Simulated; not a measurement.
## Sr2ScSbO6: spectral function in the small cell's zone

Symmetry: P2_1/c, No. 14, monoclinic system. The conventional cell has a = 5.772 Å, b = 5.752 Å, c = 9.964 Å, α = 90.00°, β = 125.33°, γ = 90.00°. Nearest to Sb lie 6 O at 2.01 Å. Sr has 12 O at 2.60 to 3.18 Å nearest. Nearest to Sc lie 6 O at 2.10 Å. Nearest to O lie 1 Sb at 2.01 Å and 1 Sc at 2.10 Å and 4 Sr at 2.60 to 3.18 Å. Nearest to O lie 1 Sb at 2.01 Å and 1 Sc at 2.10 Å and 4 Sr at 2.64 to 3.18 Å. O has 1 Sb at 2.01 Å and 1 Sc at 2.10 Å and 4 Sr at 2.65 to 3.17 Å nearest. Farther neighbours and most contacts between anions are not listed.

```yaml
method: DFT, r2SCAN, plane-wave PAW, default files, scalar-relativistic
program: unnamed code
settings: cutoff 500 eV, 6×4×4 k-mesh, Fermi-Dirac occupations, smearing width 0.02 eV, photon energies (21.2, 60, 1486.7, 5414.7) eV, gaussian fwhm 0.2 eV, lorentzian fwhm at zero 0.1 eV, lorentzian slope 0.08 eV per eV, sample temperature 77 K, light unpolarised, analyser angle 90 deg from the beam (unpolarised) or the polarisation (linear), emission gaussian fwhm 0.8 eV, DOS k mesh 8×6×6, DOS method tetrahedron, spectral half width 0.1 eV, supercell matrix ([0, 0, -1], [1, -1, 0], [-1, -1, 0]), paw, PAW set soft 2
cost: 1 run, 3.2 min in all on 4 threads of Arm Neoverse V2, shared host (the runs of this entry)
notes: At 1486.7 eV the valence spectrum has its highest listed peaks within 13 eV at 0.9 eV (O 2p), 1.8 eV (O 2p), 4.1 eV (mixed, Sb 5p leading) and 7.4 eV (Sb 5s), and the deeper Sr 4p line at 14.9 eV is higher still (without the spin–orbit splitting that a measurement shows). Spin–orbit coupling is left out, which matters for the heavy atoms here. Semilocal Kohn–Sham gaps are too small.
least_gap_of_the_main_run_on_its_meshes_and_path: 4.14 eV
valence_top_among_the_solved_points: 0.00 eV, weight 0.81 at (0.83, 0.83, 0.00) of the small cell's zone
conduction_bottom_among_the_solved_points: 4.14 eV, weight 0.98 at (0.50, 0.50, 0.00) of the small cell's zone
weight_of_the_stored_levels_near_the_edges_6_ev_each_way_at_most_held_by_levels_of_under_half_a_state: 11 %, in 14.6 levels a point
strongest_listed_peak_within_13_ev_of_the_zero_at_1486p7_ev: 4.1 eV binding, led by Sb 5p
strongest_listed_peak_within_13_ev_of_the_zero_at_21p2_ev: 0.8 eV binding, mostly O 2p
sc_3d_centre_of_the_filled_part: -5.02 eV (1.5 states an atom)
```

In Sr2ScSbO6, 76 % of the unfolded weight of the stored levels near the edges (6 eV each way at most) lies in levels of weight 0.8 or more, which follow one band of the small cell, and 11 % in levels under 0.5 (counting the strongest levels, 40 or so a point); close or degenerate levels can share a band's weight without a visible splitting, and the cell has a gap of 4.14 eV. At 21.2 eV the valence spectrum has its highest listed peaks within 10.8 eV at 0.8 eV (O 2p), 1.8 eV (O 2p) and 4.1 eV (O 2p).

[Logs are printed without paths, hosts, clocks, repeated set-up lines and the standing remarks that a program may print on its own settings, such as how far it seeks lower states.]

[Hosts, paths, dates, database ids (printed as entryN), source tags and the programs' standing remarks are cut or masked in the printed files.]

[Maps of the electrostatic potential energy from the program leave out the sawtooth potential of an applied field or a dipole correction, so their vacuum need not be flat; work functions include it.]
